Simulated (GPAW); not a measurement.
An input for GPAW 26.7.0 (SnSeS (P3m1)):

```python
import json
import numpy as np
from gpaw.mpi import world
from gpaw import GPAW

calc = GPAW('gs.gpw').fixed_density(kpts={'size': (6, 6, 4), 'gamma': True},
    nbands=100,
    convergence={'bands': 86},
    txt='nscf.txt')
calc.write('full.gpw', mode='all')
res = {}
kpts = calc.get_ibz_k_points()
res['kpts'] = kpts
res['eigenvalues'] = [calc.get_eigenvalues(kpt=k) for k in range(len(kpts))]
res['n_electrons'] = calc.get_number_of_electrons()

if world.rank == 0:
    with open('result.json', 'w') as f:
        json.dump(res, f, default=lambda x: x.tolist())
```

```sh
mpirun -n 4 gpaw python run.py
```

The stored states that it reads are on a 6×6×4 mesh. The structure is trigonal, space group P3m1 (No. 156). Conventional cell: a = 3.760 Å, b = 3.760 Å, c = 6.364 Å, α = 90.00°, β = 90.00°, γ = 120.00°. Nearest to Sn lie 3 S at 2.61 Å and 3 Se at 2.69 Å. Nearest to Se lie 3 Sn at 2.69 Å. Nearest to S lie 3 Sn at 2.61 Å. Farther neighbours and most contacts between anions are not listed.

Q: Estimate wall time and host memory on 4 MPI ranks of Arm Neoverse V1, shared host.

It took 23 s; on shared hardware allow 11 s to 46 s. Peak host memory was 0.77 GiB.

[Paths, hosts, dates, memory and timing lines, banners, echoed tables and standing remarks are left out of the program output.]

[Logs are printed without paths, hosts, clocks, repeated set-up lines and the standing remarks that a program may print on its own settings, such as how far it seeks lower states.]

[Runs of the session that timed out or met a known fault of the program may be left out.]

[Hosts, paths, dates, database ids (printed as entryN), source tags and the programs' standing remarks are cut or masked in the printed files.]
